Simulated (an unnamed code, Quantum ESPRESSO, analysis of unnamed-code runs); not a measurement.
# Be3N2 (P6_3/mmc): cell and dielectric tensors by ph.x

Aim: the relaxed cell of Be3N2 (P6_3/mmc) and its electronic and static dielectric tensors, which screen a charged defect from its periodic copies.

Method: Quantum ESPRESSO plane-wave DFT, PBEsol, GBRV 1.5 PBEsol potentials, in Quantum ESPRESSO 7.5.

## Step 1: The structure

The structure is hexagonal, space group P6_3/mmc (No. 194). Conventional cell: a = 2.842 Å, b = 2.842 Å, c = 9.747 Å, α = 90.00°, β = 90.00°, γ = 120.00°. Be has 4 N at 1.67 to 1.81 Å nearest. Nearest to Be lie 3 N at 1.64 Å. N has 6 Be at 1.81 Å nearest. Nearest to N lie 5 Be at 1.64 to 1.67 Å. Farther neighbours and most contacts between anions are not listed.

## Step 2: Relaxing cell and atoms

Linear response needs a structure at rest, so cell and atoms are relaxed first, and a last SCF run takes the basis of the final cell.

pw.in reads:

```
&CONTROL
  calculation = 'vc-relax'
  prefix = 'pwscf'
  outdir = './tmp'
  pseudo_dir = './pseudo'
  tprnfor = .true.
  tstress = .true.
  disk_io = 'low'
  nstep = 70
  forc_conv_thr = 0.00019
  etot_conv_thr = 0.0001
/
&SYSTEM
  ibrav = 0
  nat = 10
  ntyp = 2
  ecutwfc = 40
  ecutrho = 324
  nbnd = 26
  occupations = 'fixed'
/
&ELECTRONS
  conv_thr = 1d-08
  electron_maxstep = 100
  mixing_beta = 0.5
/
&IONS
  ion_dynamics = 'bfgs'
/
&CELL
  press_conv_thr = 0.3
/
ATOMIC_SPECIES
Be     9.0122 be_pbesol_v1.4.uspp.F.UPF
N     14.0070 n_pbesol_v1.2.uspp.F.UPF
CELL_PARAMETERS angstrom
   2.8416792000    0.0000000000    0.0000000000
  -1.4208396000    2.4609664000    0.0000000000
   0.0000000000    0.0000000000    9.7468410000
ATOMIC_POSITIONS crystal
Be     0.3333333300    0.6666666700    0.0784859700
Be     0.6666666700    0.3333333300    0.5784859700
Be     0.6666666700    0.3333333300    0.9215140300
Be     0.3333333300    0.6666666700    0.4215140300
Be     0.0000000000    0.0000000000    0.2500000000
Be     0.0000000000    0.0000000000    0.7500000000
N      0.0000000000    0.0000000000    0.0000000000
N      0.0000000000    0.0000000000    0.5000000000
N      0.3333333300    0.6666666700    0.2500000000
N      0.6666666700    0.3333333300    0.7500000000
K_POINTS automatic
11 11 3 0 0 0
```

The run is started by

```bash
OMP_NUM_THREADS=1 mpirun -n 4 pw.x -nk 4 -in pw.in > pw.out
```

What it wrote:

```text
[shortened: banners, details of potentials and solvers, and blank lines are left out]
     Message from routine setup:
     using ibrav=0 with symmetry is DISCOURAGED, use correct ibrav instead
     K-points division:     npool     =       4
     G-vector sticks info
     bravais-lattice index     =            0
     lattice parameter (alat)  =       5.3700  a.u.
     unit-cell volume          =     459.9824 (a.u.)^3
     number of atoms/cell      =           10
     number of atomic types    =            2
     number of electrons       =        44.00
     number of Kohn-Sham states=           26
     kinetic-energy cutoff     =      40.0000  Ry
     charge density cutoff     =     324.0000  Ry
     scf convergence threshold =      1.0E-08
     mixing beta               =       0.5000
     number of iterations used =            8  plain     mixing
     energy convergence thresh.=      1.0E-04
     force convergence thresh. =      1.9E-04
     press convergence thresh. =      3.0E-01
     Exchange-correlation= SLA  PW   PSX  PSC
                           (   1   4  10   8   0   0   0)
     nstep                     =           70
     crystal axes: (cart. coord. in units of alat)
               a(1) = (   1.000000   0.000000   0.000000 )
               a(2) = (  -0.500000   0.866025   0.000000 )
               a(3) = (   0.000000   0.000000   3.429958 )
     PseudoPot. # 1 for Be read from file:
     be_pbesol_v1.4.uspp.F.UPF
     Pseudo is Ultrasoft, Zval =  4.0
[...]
PseudoPot. # 2 for N  read from file:
     n_pbesol_v1.2.uspp.F.UPF
     Pseudo is Ultrasoft + core correction, Zval =  5.0
     atomic species   valence    mass     pseudopotential
     Be                4.00     9.01220     Be( 1.00)
     N                 5.00    14.00700     N ( 1.00)
     24 Sym. Ops., with inversion, found (12 have fractional translation)
     site n.     atom                  positions (alat units)
         1        Be     tau(   1) = (  -0.0000000   0.5773503   0.2692036  )
         2        Be     tau(   2) = (   0.5000000   0.2886751   1.9841827  )
[...]
number of k points=    32
                       cart. coord. in units 2pi/alat
        k(    1) = (   0.0000000   0.0000000   0.0000000), wk =   0.0055096
        k(    2) = (   0.0000000   0.0000000   0.0971829), wk =   0.0110193
[...]
Dense  grid:    45333 G-vectors     FFT dimensions: (  32,  32, 108)
     Smooth grid:    15699 G-vectors     FFT dimensions: (  24,  24,  80)
     starting charge      43.9990, renormalised to      44.0000
     Self-consistent Calculation
     iteration #  1     ecut=    40.00 Ry     beta= 0.50
     total energy              =    -249.37697096 Ry
     estimated scf accuracy    <       1.47040382 Ry
     iteration #  2     ecut=    40.00 Ry     beta= 0.50
[...]
total energy              =    -249.78841162 Ry
     estimated scf accuracy    <       0.00000011 Ry
     iteration # 10     ecut=    40.00 Ry     beta= 0.50
[...]
k = 0.0000 0.0000 0.0000 (  1993 PWs)   bands (ev):
   -89.2607 -89.2602 -89.2479 -89.2473 -88.0074 -88.0072  -8.0500  -7.5254
    -6.8249  -5.8989   0.6533   2.9837   4.7724   7.1139   7.1139   7.4864
[...]
k = 0.0000 0.0000 0.0972 (  2005 PWs)   bands (ev):
   -89.2605 -89.2602 -89.2479 -89.2478 -88.0074 -88.0074  -7.9631  -7.7268
    -6.5324  -6.0965   1.0623   2.0964   5.8203   7.1742   7.1742   7.2439
[...]
[... the bands of further k-points are left out ...]
     highest occupied, lowest unoccupied level (ev):     8.2994   11.6289
!    total energy              =    -249.78841164 Ry
     estimated scf accuracy    <          4.3E-09 Ry
[...]
convergence has been achieved in  10 iterations
     Forces acting on atoms (cartesian axes, Ry/au):
     atom    1 type  1   force =     0.00000000    0.00000000   -0.00219206
     atom    2 type  1   force =    -0.00000000   -0.00000000   -0.00219206
[...]
Total force =     0.004384     Total SCF correction =     0.000016
          total   stress  (Ry/bohr**3)                   (kbar)     P=      -11.60
  -0.00006200  -0.00000000   0.00000000           -9.12       -0.00        0.00
  -0.00000000  -0.00006200   0.00000000           -0.00       -9.12        0.00
[...]
number of scf cycles    =   1
     number of bfgs steps    =   0
     enthalpy           new  =    -249.7884116383 Ry
     new trust radius        =       0.0120759399 bohr
[...]
new unit-cell volume =    457.26657 a.u.^3 (    67.75992 Ang^3 )
[...]
CELL_PARAMETERS (angstrom)
   2.837274525  -0.000000000   0.000000000
  -1.418637262   2.457151839   0.000000000
[...]
ATOMIC_POSITIONS (crystal)
Be               0.3333333300        0.6666666700        0.0783669585
Be               0.6666666700        0.3333333300        0.5783669585
[...]
Self-consistent Calculation
[...]
k = 0.0000 0.0000 0.0000 (  1993 PWs)   bands (ev):
[...]
k = 0.0000 0.0000 0.0975 (  2005 PWs)   bands (ev):
[...]
[... the bands of further k-points are left out ...]
     highest occupied, lowest unoccupied level (ev):     8.3657   11.7156
!    total energy              =    -249.78855150 Ry
[...]
convergence has been achieved in   6 iterations
     Forces acting on atoms (cartesian axes, Ry/au):
[...]
Total force =     0.001149     Total SCF correction =     0.000002
          total   stress  (Ry/bohr**3)                   (kbar)     P=        0.41
[...]
number of scf cycles    =   3
     number of bfgs steps    =   2
     enthalpy           old  =    -249.7885399949 Ry
     enthalpy           new  =    -249.7885515043 Ry
     CASE: enthalpy          _new < enthalpy          _old
     new trust radius        =       0.0009775629 bohr
[...]
new unit-cell volume =    457.42051 a.u.^3 (    67.78273 Ang^3 )
[...]
CELL_PARAMETERS (angstrom)
[...]
ATOMIC_POSITIONS (crystal)
[...]
Self-consistent Calculation
[...]
c_bands:  1 eigenvalues not converged
[...]
End of self-consistent calculation
          k = 0.0000 0.0000 0.0000 (  1993 PWs)   bands (ev):
   -89.1826 -89.1822 -89.1693 -89.1687 -87.9224 -87.9223  -8.0295  -7.5080
    -6.7729  -5.8408   0.6918   3.0540   4.8355   7.1501   7.1501   7.5136
[...]
k = 0.0000 0.0000 0.0975 (  2005 PWs)   bands (ev):
   -89.1825 -89.1822 -89.1692 -89.1692 -87.9225 -87.9225  -7.9423  -7.7064
    -6.4815  -6.0414   1.1062   2.1531   5.8955   7.2103   7.2103   7.3281
[...]
[... the bands of further k-points are left out ...]
     highest occupied, lowest unoccupied level (ev):     8.3643   11.7164
!    total energy              =    -249.78846917 Ry
[...]
The total energy is the sum of the following terms:
     one-electron contribution =     -92.76929565 Ry
     hartree contribution      =      42.93377742 Ry
     xc contribution           =     -51.85727286 Ry
     ewald contribution        =    -148.09567808 Ry
     convergence has been achieved in  12 iterations
     Forces acting on atoms (cartesian axes, Ry/au):
     atom    1 type  1   force =    -0.00000000    0.00000000   -0.00003713
     atom    2 type  1   force =    -0.00000000    0.00000000   -0.00003713
[...]
Total force =     0.000074     Total SCF correction =     0.000000
          total   stress  (Ry/bohr**3)                   (kbar)     P=       -0.29
  -0.00000197  -0.00000000  -0.00000000           -0.29       -0.00       -0.00
  -0.00000000  -0.00000197  -0.00000000           -0.00       -0.29       -0.00
[...]
JOB DONE.
```

The job ended after 32 s (4 MPI ranks of Intel Xeon Platinum 8488C (Sapphire Rapids), shared host; peak memory 0.43 GiB; 2.1 min of CPU time).

The volume goes from 68.16 to 67.78 Å³, a change of -0.6 %.

## Step 3: Response to a field and to displacements

After an SCF run on the relaxed cell, ph.x solves the response to a uniform field (electronic tensor, Born charges) and to each displacement at the zone centre; dynmat.x imposes the sum rule and adds the polar modes' share, which gives the static tensor.

pw.in reads:

```
&CONTROL
  calculation = 'scf'
  prefix = 'pwscf'
  outdir = './tmp'
  pseudo_dir = './pseudo'
  tprnfor = .true.
  disk_io = 'low'
/
&SYSTEM
  ibrav = 0
  nat = 10
  ntyp = 2
  ecutwfc = 40
  ecutrho = 324
  nbnd = 26
  occupations = 'fixed'
/
&ELECTRONS
  conv_thr = 1d-08
  electron_maxstep = 100
  mixing_beta = 0.5
/
ATOMIC_SPECIES
Be     9.0122 be_pbesol_v1.4.uspp.F.UPF
N     14.0070 n_pbesol_v1.2.uspp.F.UPF
CELL_PARAMETERS angstrom
   2.8387446324    0.0000000000    0.0000000000
  -1.4193723162    2.4584249899    0.0000000000
   0.0000000000    0.0000000000    9.7126053568
ATOMIC_POSITIONS crystal
Be     0.3333333300    0.6666666700    0.0782303006
Be     0.6666666700    0.3333333300    0.5782303006
Be     0.6666666700    0.3333333300    0.9217696994
Be     0.3333333300    0.6666666700    0.4217696994
Be     0.0000000000    0.0000000000    0.2500000000
Be     0.0000000000    0.0000000000    0.7500000000
N      0.0000000000    0.0000000000    0.0000000000
N      0.0000000000    0.0000000000    0.5000000000
N      0.3333333300    0.6666666700    0.2500000000
N      0.6666666700    0.3333333300    0.7500000000
K_POINTS automatic
10 10 4 0 0 0
```

ph.in reads:

```
dielectric tensors
&INPUTPH
  prefix = 'pwscf'
  outdir = './tmp'
  tr2_ph = 1d-15
  epsil = .true.
  trans = .true.
  fildyn = 'dyn'
  alpha_mix(1) = 0.5
/
0.0 0.0 0.0
```

dynmat.in reads:

```
&INPUT
  fildyn = 'dyn'
  asr = 'crystal'
  lperm = .true.
/
```

The run is started by

```bash
OMP_NUM_THREADS=1 mpirun -n 4 pw.x -nk 4 -in pw.in > pw.out
OMP_NUM_THREADS=1 mpirun -n 4 ph.x -nk 4 -in ph.in > ph.out
OMP_NUM_THREADS=1 dynmat.x -in dynmat.in > dynmat.out
```

What it wrote:

```text
[shortened: banners, details of potentials and solvers, and blank lines are left out]
[banner, memory and clock lines left out]
     ./tmp/pwscf.save/
     IMPORTANT: XC functional enforced from input :
     Exchange-correlation= PBESOL
                           (   1   4  10   8   0   0   0)
     Any further DFT definition will be discarded
     Please, verify this is what you really want
     G-vector sticks info
     Number and degeneracy of irreps per q-point
       N         xq(1)         xq(2)         xq(3)   N irreps
       1   0.000000000   0.000000000   0.000000000      20
        1   1   1   1   2   2   2   2   1   1   1   1   1   1   2   2   2   2
   2   2
     Calculation of q =    0.0000000   0.0000000   0.0000000
     dielectric tensors
     bravais-lattice index     =            0
     lattice parameter (alat)  =       5.3644  a.u.
     unit-cell volume          =     457.4205 (a.u.)^3
     number of atoms/cell      =           10
     number of atomic types    =            2
     kinetic-energy cut-off    =      40.0000  Ry
     charge density cut-off    =     324.0000  Ry
     convergence threshold     =      1.0E-15
     beta                      =       0.5000
     number of iterations used =            4
     Exchange-correlation= PBESOL
                           (   1   4  10   8   0   0   0)
     crystal axes: (cart. coord. in units of alat)
               a(1) = (  1.0000  0.0000  0.0000 )
               a(2) = ( -0.5000  0.8660  0.0000 )
               a(3) = (  0.0000  0.0000  3.4214 )
     Atoms inside the unit cell:
     site n.  atom      mass           positions (alat units)
        1  Be      9.0122   tau(    1) = (   -0.00000    0.57735    0.26766  )
        2  Be      9.0122   tau(    2) = (    0.50000    0.28868    1.97838  )
        3  Be      9.0122   tau(    3) = (    0.50000    0.28868    3.15378  )
        4  Be      9.0122   tau(    4) = (   -0.00000    0.57735    1.44306  )
        5  Be      9.0122   tau(    5) = (    0.00000    0.00000    0.85536  )
        6  Be      9.0122   tau(    6) = (    0.00000    0.00000    2.56608  )
        7  N      14.0070   tau(    7) = (    0.00000    0.00000    0.00000  )
        8  N      14.0070   tau(    8) = (    0.00000    0.00000    1.71072  )
        9  N      14.0070   tau(    9) = (   -0.00000    0.57735    0.85536  )
       10  N      14.0070   tau(   10) = (    0.50000    0.28868    2.56608  )
     Computing dynamical matrix for
                    q = (   0.0000000   0.0000000   0.0000000 )
     25 Sym.Ops. (with q -> -q+G )
     G cutoff =  236.1759  (  45129 G-vectors)     FFT grid: ( 32, 32,108)
     G cutoff =  116.6301  (  15673 G-vectors)  smooth grid: ( 24, 24, 80)
     number of k points=    42
                       cart. coord. in units 2pi/alat
        k(    1) = (   0.0000000   0.0000000   0.0000000), wk =   0.0050000
[... left out ...]
     PseudoPot. # 1 for Be read from file:
     be_pbesol_v1.4.uspp.F.UPF
     Pseudo is Ultrasoft, Zval =  4.0
[...]
PseudoPot. # 2 for N  read from file:
     n_pbesol_v1.2.uspp.F.UPF
     Pseudo is Ultrasoft + core correction, Zval =  5.0
     Mode symmetry, D_6h(6/mmm) point group:
     Electric field:
[... left out ...]
[... left out ...]
     Self-consistent Calculation
[... left out ...]
     Self-consistent Calculation
[... left out ...]
     Self-consistent Calculation
[... left out ...]
     Self-consistent Calculation
[... left out ...]
          Dielectric constant in cartesian axis
          (       4.538972613      -0.000000000       0.000000000 )
          (      -0.000000000       4.538972546      -0.000000000 )
          (       0.000000000       0.000000000       5.471287456 )
[... left out ...]
     freq (    1) =      -1.313619 [THz] =     -43.817604 [cm-1]
     freq (    2) =      -1.313619 [THz] =     -43.817604 [cm-1]
     freq (    3) =       1.178689 [THz] =      39.316841 [cm-1]
     freq (    4) =       6.937300 [THz] =     231.403406 [cm-1]
     freq (    5) =       7.018055 [THz] =     234.097120 [cm-1]
     freq (    6) =       7.018055 [THz] =     234.097122 [cm-1]
     freq (    7) =       7.547095 [THz] =     251.743983 [cm-1]
     freq (    8) =       7.547095 [THz] =     251.743986 [cm-1]
     freq (    9) =       9.997386 [THz] =     333.476905 [cm-1]
     freq (   10) =      10.362586 [THz] =     345.658662 [cm-1]
     freq (   11) =      10.362586 [THz] =     345.658666 [cm-1]
     freq (   12) =      12.432864 [THz] =     414.715713 [cm-1]
     freq (   13) =      15.908460 [THz] =     530.649099 [cm-1]
     freq (   14) =      15.908460 [THz] =     530.649104 [cm-1]
     freq (   15) =      15.912751 [THz] =     530.792231 [cm-1]
     freq (   16) =      15.912751 [THz] =     530.792236 [cm-1]
     freq (   17) =      16.156412 [THz] =     538.919903 [cm-1]
     freq (   18) =      16.156412 [THz] =     538.919908 [cm-1]
     freq (   19) =      16.175876 [THz] =     539.569144 [cm-1]
     freq (   20) =      16.175876 [THz] =     539.569149 [cm-1]
     freq (   21) =      20.030997 [THz] =     668.162137 [cm-1]
     freq (   22) =      21.052873 [THz] =     702.248253 [cm-1]
     freq (   23) =      25.022276 [THz] =     834.653278 [cm-1]
     freq (   24) =      26.590567 [THz] =     886.965834 [cm-1]
     freq (   25) =      27.798917 [THz] =     927.272047 [cm-1]
     freq (   26) =      28.835312 [THz] =     961.842467 [cm-1]
     freq (   27) =      28.835312 [THz] =     961.842476 [cm-1]
     freq (   28) =      28.846066 [THz] =     962.201174 [cm-1]
     freq (   29) =      28.846066 [THz] =     962.201183 [cm-1]
     freq (   30) =      33.331072 [THz] =    1111.804902 [cm-1]
[... left out ...]
     freq (   1-   2) =        -43.8  [cm-1]   --> E_1u            I
     freq (   3-   3) =         39.3  [cm-1]   --> A_2u            I
     freq (   4-   4) =        231.4  [cm-1]   --> A_2u            I
     freq (   5-   6) =        234.1  [cm-1]   --> E_2g            R
     freq (   7-   8) =        251.7  [cm-1]   --> E_2u
     freq (   9-   9) =        333.5  [cm-1]   --> B_1g
     freq (  10-  11) =        345.7  [cm-1]   --> E_1u            I
     freq (  12-  12) =        414.7  [cm-1]   --> B_2u
     freq (  13-  14) =        530.6  [cm-1]   --> E_1g            R
     freq (  15-  16) =        530.8  [cm-1]   --> E_2g            R
     freq (  17-  18) =        538.9  [cm-1]   --> E_2u
     freq (  19-  20) =        539.6  [cm-1]   --> E_1u            I
     freq (  21-  21) =        668.2  [cm-1]   --> B_1g
     freq (  22-  22) =        702.2  [cm-1]   --> A_2u            I
     freq (  23-  23) =        834.7  [cm-1]   --> A_2u            I
     freq (  24-  24) =        887.0  [cm-1]   --> B_2u
     freq (  25-  25) =        927.3  [cm-1]   --> A_1g            R
     freq (  26-  27) =        961.8  [cm-1]   --> E_1u            I
     freq (  28-  29) =        962.2  [cm-1]   --> E_2g            R
     freq (  30-  30) =       1111.8  [cm-1]   --> B_1g
```

Wall time 17 min (4 MPI ranks); peak memory 0.56 GiB; 69 min of CPU time.

dynmat.x ends with

```
# mode   [cm-1]    [THz]      IR
    1     -0.00   -0.0000    0.0000
    2      0.00    0.0000    0.0000
    3      0.00    0.0000    0.0000
    4    232.88    6.9817   46.0682
    5    234.10    7.0181    0.0000
    6    234.10    7.0181    0.0000
    7    251.74    7.5471    0.0000
    8    251.74    7.5471    0.0000
    9    333.48    9.9974    0.0000
   10    345.51   10.3580    0.0495
   11    345.51   10.3580    0.0495
   12    414.72   12.4329    0.0000
   13    530.65   15.9085    0.0000
   14    530.65   15.9085    0.0000
   15    530.79   15.9128    0.0000
   16    530.79   15.9128    0.0000
   17    538.92   16.1564    0.0000
   18    538.92   16.1564    0.0000
   19    539.47   16.1729   57.0376
   20    539.47   16.1729   57.0376
   21    668.16   20.0310    0.0000
   22    701.63   21.0343   17.6056
   23    834.49   25.0173   48.6379
   24    886.97   26.5906    0.0000
   25    927.27   27.7989    0.0000
   26    962.20   28.8461    0.0000
   27    962.20   28.8461    0.0000
   28    962.22   28.8466   29.7399
   29    962.22   28.8466   29.7399
   30   1111.80   33.3311    0.0000

Electronic dielectric permittivity tensor (relative, adimensional)
         4.538973   -0.000000    0.000000
        -0.000000    4.538973    0.000000
         0.000000   -0.000000    5.471287

 ... with zone-center polar mode contributions
        11.729531   -0.000000   -0.000000
        -0.000000   11.729531    0.000000
        -0.000000    0.000000   35.521747
```

Electronic dielectric tensor:

```
4.54 0.00 0.00
0.00 4.54 0.00
0.00 0.00 5.47
```

Static dielectric tensor:

```
11.73  0.00  0.00
 0.00 11.73  0.00
 0.00  0.00 35.52
```

Optical modes at the zone centre without the long-range field (cm⁻¹): 233, 234, 234, 252, 252, 333, 346, 346, 415, 531, 531, 531, 531, 539, 539, 539, 539, 668, 702, 834, 887, 927, 962, 962, 962, 962, 1112.

## Step 4: Results

| Property | Result |
| --- | --- |
| electronic dielectric constant, mean | 4.85 |
| static dielectric constant, mean | 19.66 |
| lowest optical mode | 233 cm⁻¹ |
| highest optical mode without the long-range field | 1112 cm⁻¹ |

The electrons alone screen by 4.85 on average and the ions raise this to 19.66, so the ions give 75 % of the static constant. The static tensor is anisotropic, from 11.73 to 35.52. All optical modes are real, so the cell is stable against zone-centre distortions; other wavevectors weren't tested. Before the sum rule the lowest modes stood at -44 cm⁻¹, a measure of the numerical error of soft modes. A semilocal functional tends to give too large an electronic constant, the mesh wasn't converged for it, and all is harmonic and at 0 K.

[Logs are printed without paths, hosts, clocks, repeated set-up lines and the standing remarks that a program may print on its own settings, such as how far it seeks lower states.]

[Hosts, paths, dates, database ids (printed as entryN), source tags and the programs' standing remarks are cut or masked in the printed files.]
